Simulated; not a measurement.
# Direct or indirect: InAgTe2 (I-42d)

```
Te In Ag
1.0
    -3.23360    3.23360    6.31655
     3.23360   -3.23360    6.31655
     3.23360    3.23360   -6.31655
Te In Ag
4 2 2
Direct
  0.13680 0.62500 0.01180
  0.87500 0.86320 0.48820
  0.61320 0.12500 0.98820
  0.37500 0.38680 0.51180
  0.25000 0.75000 0.50000
  0.50000 0.50000 0.00000
  0.75000 0.25000 0.50000
  0.00000 0.00000 0.00000
```

Method: PBE, independent particles, without spin-orbit coupling, line width 0.1 eV (Gaussian). The band structure gives a fundamental gap of 0.42 eV. The spectrum of vertical transitions near the edge:

```tsv
E (eV)	Im ε, E ∥ xy	Im ε, E ∥ z
0.00	0.00	0.00
0.12	0.00	0.00
0.24	0.00	0.01
0.36	0.02	0.20
0.48	0.27	0.95
0.60	0.98	1.56
0.72	1.47	1.80
0.84	1.75	1.95
0.96	1.96	2.09
1.08	2.14	2.25
1.20	2.37	2.44
1.32	2.64	2.72
1.44	3.04	3.10
1.56	3.62	3.66
1.68	4.60	4.59
1.80	6.25	6.62
1.92	8.55	9.84
```

(1) Is the gap direct or indirect, and about where do vertical transitions set in?

## Answers

(1) Direct: the band path has its least direct gap at the fundamental one, 0.42 eV, and the curves rise from there. Lines are broadened by 0.1 eV, which spreads the edge.

What the underlying runs cost (PBE, InAgTe2, 8 atoms, k-mesh 5×5×5, cutoff 420 eV), all on 4 threads of Arm Neoverse V2, shared host:

| run | dense mesh | wall time |
| --- | --- | --- |
| SCF and bands | – | 32 s |
| SCF and optical response | 6×6×6 | 6.6 min |

[Logs are printed without paths, hosts, clocks, repeated set-up lines and the standing remarks that a program may print on its own settings, such as how far it seeks lower states.]
